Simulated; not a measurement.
# The vacancy V_O in SrO (Fm-3m) at charge −1, part 2 of 2

Wanted: the geometry of V_O at charge −1 in SrO (Fm-3m), and the states that it brings. We take a cell of 54 host atoms with 1 O taken out.

Plane-wave PAW DFT, r2SCAN; relaxation and single points of a defect supercell at fixed charge in a uniform background.

So far: The starting structure; Geometry, r2SCAN.

### Step 3. Levels and charges at this geometry

Level of this step: plane-wave PAW DFT, r2SCAN; single point of a charged defect supercell on the structure relaxed with r2SCAN; PAW set soft_1.

Defect states can disperse in a cell of this size, so the energy is taken again at a 2×2×2 shifted mesh, on the relaxed structure. This run also reports how far each state near the gap is spread, and the spin density at the nuclei.

The sampling is now a 2×2×2 shifted mesh.

File qm1_M1.point/input.yaml:

```yaml
crystal:
  checkpoint: "../qm1_M1.relax.run"
  host: checkpoint
total_charge: -1
basis:
  ecutwfc: 500
  xc_grid: 2
hamiltonian:
  xc: r2scan
  pseudopotentials: { kind: paw, paw: { folder: soft_1 } }
kpoints:
  mp_grid: { grid: [2, 2, 2], shift: [0.5, 0.5, 0.5] }
magnetization:
  spin_polarized: true
  initial_magnetization: 1
  spin_locking: { lock_magnetization: hard }
scf:
  occupations: { method: fermi_dirac, width: 0.01 }
  max_iter: 60
output:
  forces: true
  eigenvalues: true
  charged_corrections:
    epsilon: 3.86
    static_epsilon: 21.43
    defect_position: [0.666667, 0.666667, 0.333333]
  eigenstates: { localisation: true }
  populations: true
  efg: {}
  band_densities: [{ bands: [v1, v1] }, { bands: [c1, c1] }]
  write_density: true
  write_potential: true
  volumetric_format: npy
checkpoint:
  read: "../qm1_M1.relax.run"
  write: "../qm1_M1.point.run"
  compress: false
  write_wavefunctions: false
  write_every: 100000
```

The run is started by

```
dft run input.yaml --threads 8 --pin off --max-ram 15073MiB --backend cpu --events-out ev --progress --plain --runs-dir out
```

Numbers of over 12 decimals in the logs are rounded to 6 here.

Log:

```text
[...]
crystal.checkpoint: the structure is that of <dir>, a `relax` run, at its step 5: its result, under r2scan at a charge of -1 e; 53 atoms read, 0 with a starting moment; crystal.structure_sha256 for this input is
Sr: output.efg is read without spin–orbit coupling, which moves field gradients at and beside such atoms by some per cent and up to a factor of two; PAW files take it under magnetization.noncollinear and magnetization.spin_orbit
[...]
Crystal: 53 atoms, lattice volume = 927.516 Å³
Basis set: ecut = 500 eV, 23505 PW (Γ), exchange–correlation on 160×160×160 points (8 copies of the dense FFT grid, shifted against one another)
Bands: 267, of which v1, the nominal top of the filled ones, is band 214 counted from 1 (213 counted from 0)
Symmetry: 1 space group operations
[...]
k-points: 4 of 8 (time reversal used)
[...]
Stability of the state it starts from, as read at its close in the collinear treatment: not read, because the mixer in use, unlike msr1, does not test its closes by its own steps (another_mixer); its run was given moments
Starting moments: Σ|m| = 1 μB on 53 of 53 sites; this step starts from the density that it was given
[...]
SCF iter  10: F=-110846.565279 eV  HF=-110846.565279 eV  |F-HF|=5.62e-9  |Δ(HF+E_count)|=   4.20e-8  Δρ=1.21e-6 (↑1.15e-6 ↓1.21e-6)  dr2=4.34e-8  dr2_τ=4.20e-10  dr2_m=3.72e-10  M=1.000 μB ∫|m|=1.152 μB  ethr=2.17e-11  ⟨swp⟩=11.0  Hψ=13893  notcnv=0
SCF 1 converged in 10 iterations: F = -110846.565279 eV  dr2 = 4.34e-8
[...]
this state was not tested for a lower state beside it, because the mixer in use, unlike msr1, does not test its closes by its own steps (another_mixer; see scf.mixing.algorithm and scf.lower_state_search)
SCF converged after 10 iterations
Magnetization: 1.0000 μB (214.0000 up, 213.0000 down)
Absolute magnetization: 1.1455 μB (∫|ρ↑−ρ↓|, with the PAW one-centre terms)
[...]
Per-site moments (μB) at R_I (Å): [(0.00973634, 1.058497), (-0.00124091, 1.036287), (0.00969199, 1.059033), [... 50 left out ...]
Free energy (F): -110846.565279 eV
[...]
Internal energy: -110846.562215 eV  (E = F + TS)
E sigma→0 (E₀):  -110846.563747 eV
Entropy (-TS):   -0.003064 eV (-0.058 meV/atom)
Fermi energy:    11.533265 (↑ 11.634671, ↓ 11.058100) eV
[...]
--- Forces (eV/Å), atoms counted from 1 ---
  atom   1  Sr     0.03118392    -0.02234383    -0.00519670
  atom   2  O      0.00666404     0.02801240     0.04155195
  [... 11 atoms left out ...]
  atom  14  O     -0.04686599     0.00411031     0.05435448
  [... 12 atoms left out ...]
  atom  27  Sr     0.04004777     0.00358176     0.05491048
  [... 3 atoms left out ...]
  atom  31  Sr    -0.01502768     0.14436260    -0.01313859
  [... 1 atom left out ...]
  atom  33  Sr    -0.07801821     0.00003484    -0.02991206
  [... 2 atoms left out ...]
  atom  36  O      0.05317859    -0.01677763    -0.04454560
  [... 1 atom left out ...]
  atom  38  O      0.04490557    -0.02770703     0.00256028
  [... 1 atom left out ...]
  atom  40  O      0.04647878    -0.04143609     0.05737382
  [... 2 atoms left out ...]
  atom  43  Sr     0.06067911    -0.01755434     0.05352448
  [... 1 atom left out ...]
  atom  45  Sr     0.00925701    -0.11999511    -0.01795167
  [... 3 atoms left out ...]
  atom  49  Sr    -0.04519400    -0.00103587    -0.07552193
  [... 4 atoms left out ...]
  max |Σ_I F_I| component: 1.98e-3 eV/Å
--- PAW observables at the nuclei: V_zz in 10²¹ V/m², potentials from the cell's mean, atoms counted from 1 ---
  [... 26 lines on atoms farther from the defect left out ...]
  atom  14  O  V_zz =    +0.133675   η = 0.1653   by run symmetry: allowed
            electrostatic potential = -625.840578 V   contact ρ = 2155.834582 e/Å³   contact ρ_s (e/Å³): all electrons -0.008088, valence -0.013079
  [... 24 lines on atoms farther from the defect left out ...]
  atom  27  Sr V_zz =    +0.913641   η = 0.2443   by run symmetry: allowed
[...]
atom  31  Sr V_zz =    +0.782817   η = 0.1429   by run symmetry: allowed
[...]
atom  33  Sr V_zz =    +0.959370   η = 0.2022   by run symmetry: allowed
[...]
atom  36  O  V_zz =    +0.136619   η = 0.1574   by run symmetry: allowed
[...]
atom  38  O  V_zz =    +0.135796   η = 0.9753   by run symmetry: allowed
[...]
atom  40  O  V_zz =    -0.147578   η = 0.3271   by run symmetry: allowed
[...]
atom  43  Sr V_zz =    +0.910868   η = 0.1960   by run symmetry: allowed
[...]
atom  45  Sr V_zz =    +0.690955   η = 0.1216   by run symmetry: allowed
[...]
atom  49  Sr V_zz =    +0.976159   η = 0.2231   by run symmetry: allowed
[...]
--- Charged-cell corrections in eV (Makov–Payne, q = -1.000 e, ε = 3.860 of the electrons, 21.430 with the ions) ---
[...]
E_corr1          = +0.552417  (monopole, q²α_M/2εL)
  F Makov-Payne    = n/a  (the rows are of the electrons' constant alone; dft place-levels tells what screens the charge)
[...]
--- Band table (eV; the first three rows and the last of 8) ---
[...]
[... further k-points left out ...]
--- Löwdin populations: 53 sites ---
  site symbol       q [e]    m [muB]
     0     Sr      8.3337     0.0010
     1      O      7.3798    -0.0023
  [... 11 atoms left out ...]
    13      O      7.3842    -0.0020
  [... 12 atoms left out ...]
    26     Sr      8.4868     0.0016
  [... 3 atoms left out ...]
    30     Sr      8.4842     0.0010
  [... 1 atom left out ...]
    32     Sr      8.4852     0.0010
  [... 2 atoms left out ...]
    35      O      7.3846    -0.0020
  [... 1 atom left out ...]
    37      O      7.3845    -0.0021
  [... 1 atom left out ...]
    39      O      7.3847    -0.0022
  [... 2 atoms left out ...]
    42     Sr      8.4867     0.0017
  [... 1 atom left out ...]
    44     Sr      8.4857     0.0019
  [... 3 atoms left out ...]
    48     Sr      8.4854     0.0011
  [... 4 atoms left out ...]
  spilling = 0.021393 (of n_electrons = 427.000000)
--- Band densities, each state counted as filled ---
  window                                       electrons  max residual (eV)  cut levels
  bands: [v1, v1]                    1.000000 + 1.000000             4.2e-4           0
  bands: [c1, c1]                    1.000000 + 1.000000             4.4e-4           0
```

It took 2.6 min on 8 threads of Intel Xeon Platinum 8375C at 2.90GHz (Ice Lake), shared host; peak memory 10 GiB.

Under r2SCAN at a 2×2×2 shifted mesh the largest force component on this structure is 0.14 eV/Å, so it isn't at rest in these settings.

States next to the filling edge at the first k-point, on the run's own zero (eigenstates.tsv). The participation number counts the atoms that a state is spread over, of 53; bands count from 0.

```tsv
spin	band	energy (eV)	occupation	participation	largest share on	share
down	207	7.215	1.00	22.9	O44	0.07
down	208	7.217	1.00	23.0	O26	0.07
down	209	7.225	1.00	20.7	O4	0.07
down	210	7.299	1.00	23.1	O42	0.06
down	211	7.300	1.00	22.4	O26	0.07
down	212	10.596	1.00	9.1	Sr27	0.14
down	213	11.675	0.00	48.3	Sr45	0.03
down	214	11.690	0.00	48.5	Sr21	0.03
down	215	11.714	0.00	47.9	Sr5	0.03
down	216	12.164	0.00	47.4	Sr5	0.03
down	217	12.174	0.00	47.5	Sr5	0.03
up	208	7.217	1.00	23.0	O26	0.07
up	209	7.226	1.00	20.7	O4	0.07
up	210	7.301	1.00	23.1	O42	0.06
up	211	7.302	1.00	22.4	O26	0.06
up	212	10.582	1.00	9.2	Sr27	0.13
up	213	11.624	0.74	48.3	Sr45	0.03
up	214	11.647	0.23	48.5	Sr21	0.03
up	215	11.672	0.02	47.9	Sr5	0.03
up	216	12.114	0.00	47.4	Sr5	0.03
up	217	12.130	0.00	47.5	Sr5	0.03
up	218	12.168	0.00	46.6	Sr51	0.03
```

Valence electrons by atom (Löwdin), nearest atoms first, with the excess over far atoms of the same element, which can also hold differences between inequivalent host sites (the log counts sites from 0):

```tsv
atom	distance from the centre (Å)	electrons	excess
Sr49	2.65	8.485	0.151
Sr33	2.66	8.485	0.151
Sr43	2.66	8.487	0.153
Sr27	2.66	8.487	0.153
Sr31	2.66	8.484	0.150
Sr45	2.67	8.486	0.152
O14	3.65	7.384	0.006
O40	3.65	7.385	0.007
```

The atoms' spheres hold 0.23 of the 1 μB, none over 0.02 μB.

Contact couplings A = (2/3) μ0 ge μB gN μN ρs / (2S h), for each element's most abundant magnetic isotope:

```tsv
atom	isotope	distance from the centre (Å)	contact spin density (e/Å³)	A (MHz)
Sr9	87Sr	5.77	-0.0771	2.2
Sr47	87Sr	5.77	-0.0761	2.2
Sr35	87Sr	5.76	-0.0758	2.2
Sr13	87Sr	5.77	-0.0753	2.2
Sr37	87Sr	5.76	-0.0752	2.2
Sr21	87Sr	5.76	-0.0742	2.1
Sr17	87Sr	5.76	-0.0731	2.1
Sr19	87Sr	4.46	-0.0728	2.1
Sr11	87Sr	5.77	-0.0728	2.1
Sr1	87Sr	5.76	-0.0724	2.1
```

Valence density in the ac plane at fractional y = 0.667, through the centre, with atoms of O within 0.45 Å of it. It is the smooth field of the valence electrons, not physical close to the nuclei.

Values in e/Å³, 13 rows by 16 columns, each cell a mean:
```
3.2 0.8 0.1 0.1 0.5 3.0 1.6 0.2 0.1 0.3 2.2 2.6 0.4 0.1 0.1 1.2
0.2 0.2 0.1 0.1 0.1 0.2 0.2 0.1 0.1 0.1 0.1 0.2 0.2 0.1 0.1 0.1
0.1 0.1 0.1 0.1 0.2 0.1 0.1 0.1 0.1 0.2 0.2 0.1 0.1 0.1 0.1 0.2
1.6 0.2 0.1 0.2 1.6 2.4 0.4 0.1 0.1 0.9 2.8 0.9 0.1 0.1 0.4 2.4
4.7 0.8 0.1 0.1 1.2 5.0 1.8 0.2 0.1 0.5 4.0 3.3 0.4 0.1 0.2 2.4
0.5 0.4 0.1 0.1 0.1 0.4 0.5 0.1 0.1 0.1 0.3 0.5 0.2 0.1 0.1 0.2
0.1 0.1 0.1 0.1 0.1 0.1 0.1 0.1 0.1 0.1 0.1 0.1 0.1 0.1 0.1 0.1
0.6 0.1 0.1 0.2 0.9 0.9 0.2 0.1 0.1 0.1 0.1 0.1 0.1 0.1 0.3 1.1
4.8 0.7 0.1 0.2 1.9 5.7 1.4 0.1 0.1 0.1 0.1 0.1 0.1 0.1 0.3 3.4
1.5 0.6 0.1 0.1 0.2 1.3 1.0 0.2 0.1 0.1 0.1 0.1 0.1 0.1 0.1 0.4
0.1 0.1 0.1 0.1 0.1 0.1 0.1 0.1 0.1 0.1 0.1 0.1 0.1 0.1 0.1 0.1
0.2 0.1 0.1 0.1 0.4 0.3 0.1 0.1 0.1 0.3 0.4 0.1 0.1 0.1 0.2 0.4
3.3 0.4 0.1 0.2 2.0 4.5 0.9 0.1 0.1 1.0 4.4 1.8 0.2 0.1 0.4 3.4
```
Columns run along a (10.9 Å), rows up along c (10.9 Å). Atoms in or near the plane, at fractional coordinates: O at (0.00, 0.00), O at (0.00, 0.33), O at (0.00, 0.67), O at (0.33, 0.00), O at (0.33, 0.33), O at (0.33, 0.67), O at (0.67, 0.00), O at (0.67, 0.67).

Electrostatic potential energy in the ac plane at fractional y = 0.667, through the centre, with atoms of O within 0.45 Å of it. With pseudopotentials it is smooth inside the atoms' cores, unlike the true potential.

Values in eV, 13 rows by 16 columns, each cell a mean:
```
-14   6  11  10   9 -11  -2  12  10  11  -5 -11  11  10  11   3
 11  12  10   9  10  11  12  11   9   9  11  12  11  10   9  10
 11   9   9  11  11  11  10   9  11  11  11  10   9  10  11  11
 -1  11  10  12  -2  -7  10  10  11   6 -11   6  10  10  11  -9
-23   6  11  11   3 -23  -5  12  10   9 -16 -17  11  10  11  -7
  9  11  11   9  10  10  10  12  10  10  11   9  12  10   9  11
 10  10  10  10  10  11  10  10  11  11  11  11  10  10  10  11
  8  10   9  12   5   5  11  10  11  13  13  12  10  10  12   2
-22   8  11  11  -5 -26   0  12  11  13  13  13  12  11  11 -16
 -1   9  11   9  11   1   5  12  10  11  13  13  13  10  10  10
 11  11  10   9  10  11  11  10  10  10  11  11  11  11  10  10
 11   9   9  11  11  11  10   9  11  12  11  11  10  11  12  11
-12  10  10  12  -7 -20   6  11  11   4 -21  -2  11  10  11 -17
```
Columns run along a (10.9 Å; values clipped at the 3rd and 97th percentile), rows up along c (10.9 Å). Atoms in or near the plane, at fractional coordinates: O at (0.00, 0.00), O at (0.00, 0.33), O at (0.00, 0.67), O at (0.33, 0.00), O at (0.33, 0.33), O at (0.33, 0.67), O at (0.67, 0.00), O at (0.67, 0.67).

From the caveats of place-levels on the r2SCAN run of this state at a 2×2×2 shifted mesh, each cut to its opening words:

- charge −1 (1 μB): it parts from the run at its places by a charge that spreads by about 4.3 Å along one vector (1.5 Å or more is wide), by its potential at epsilon 3.86, taken [...]
- charge −1 (1 μB): a band-filling correction moves a carrier to the host's band edge, which changes its energy by -0.299 eV
- charge −1 (1 μB): its alignment with the host at atomic sites is doubtful: the cell is too small to show whether the defect's potential has decayed: take a larger one
- charge −1 (1 μB): its moments are held at its close (magnetization.spin_locking), by a field of 0.096 eV a Bohr magneton, and its energy and levels are of the state that this [...]
- charge −1 (1 μB): flagged: stability check not made

### Step 4. Summary of results

| Property | Result |
| --- | --- |
| charge | −1 |
| total moment | 1.00 μB, locked in the input |
| energy gained in the first finished relaxation of this state as set up | 0.57 eV, from the randomly displaced start |
| largest displacement from the ideal sites | 0.09 Å |
| atoms nearest to the centre | Sr 2.65, Sr 2.66, Sr 2.66, Sr 2.66, Sr 2.66, Sr 2.67 Å |
| states at the filling edge | filled in part |

What this shows: At charge −1 the cell relaxes by 0.57 eV from its start (a figure that depends in part on that start) in its first finished relaxation; after the last one (r2SCAN) atoms stand up to 0.09 Å from the ideal sites. place-levels (r2SCAN) holds charge −1 at 1 μB, and puts (0/−1) at 3.83 eV (with band filling) above the valence top, with a gap of 3.80 eV. The energy fell by 0.567 eV from the randomly displaced start; against the sites as typed, Sr31 ends farthest off, by 0.09 Å, once the mean shift is taken out. Against a neutral run at the same places, place-levels reads the difference in charge as wide (4.31 Å where it is widest against the cell, wide from 1.55 Å); the carrier so read can be that of either run. Under r2SCAN at a 2×2×2 shifted mesh, some levels at the filling edge are filled in part, under a smearing of 0.01 eV. Under r2SCAN at a 2×2×2 shifted mesh, the place-levels run that reads this state adds a band-filling term of -0.30 eV, which it does where it finds carriers beyond a band edge of the host. Under r2SCAN the spin or a carrier reads as spread out; as far as it is, those hyperfine couplings shrink as the cell grows and aren't those of a centre alone. Limits: r2SCAN makes the gap too small and tends to spread out bound carriers; force components of up to 0.14 eV/Å remain in a run at the final settings.

[Logs are printed without paths, hosts, clocks, repeated set-up lines and the standing remarks that a program may print on its own settings, such as how far it seeks lower states.]

[Hosts, paths, dates, database ids (printed as entryN), source tags and the programs' standing remarks are cut or masked in the printed files.]

[A defect's name tells the site on which it was built; relaxed atoms can leave that site.]

[For some hosts the program warned that the k-mesh of the response run may be too coarse for force constants and the static dielectric constant; such warnings are not shown here.]
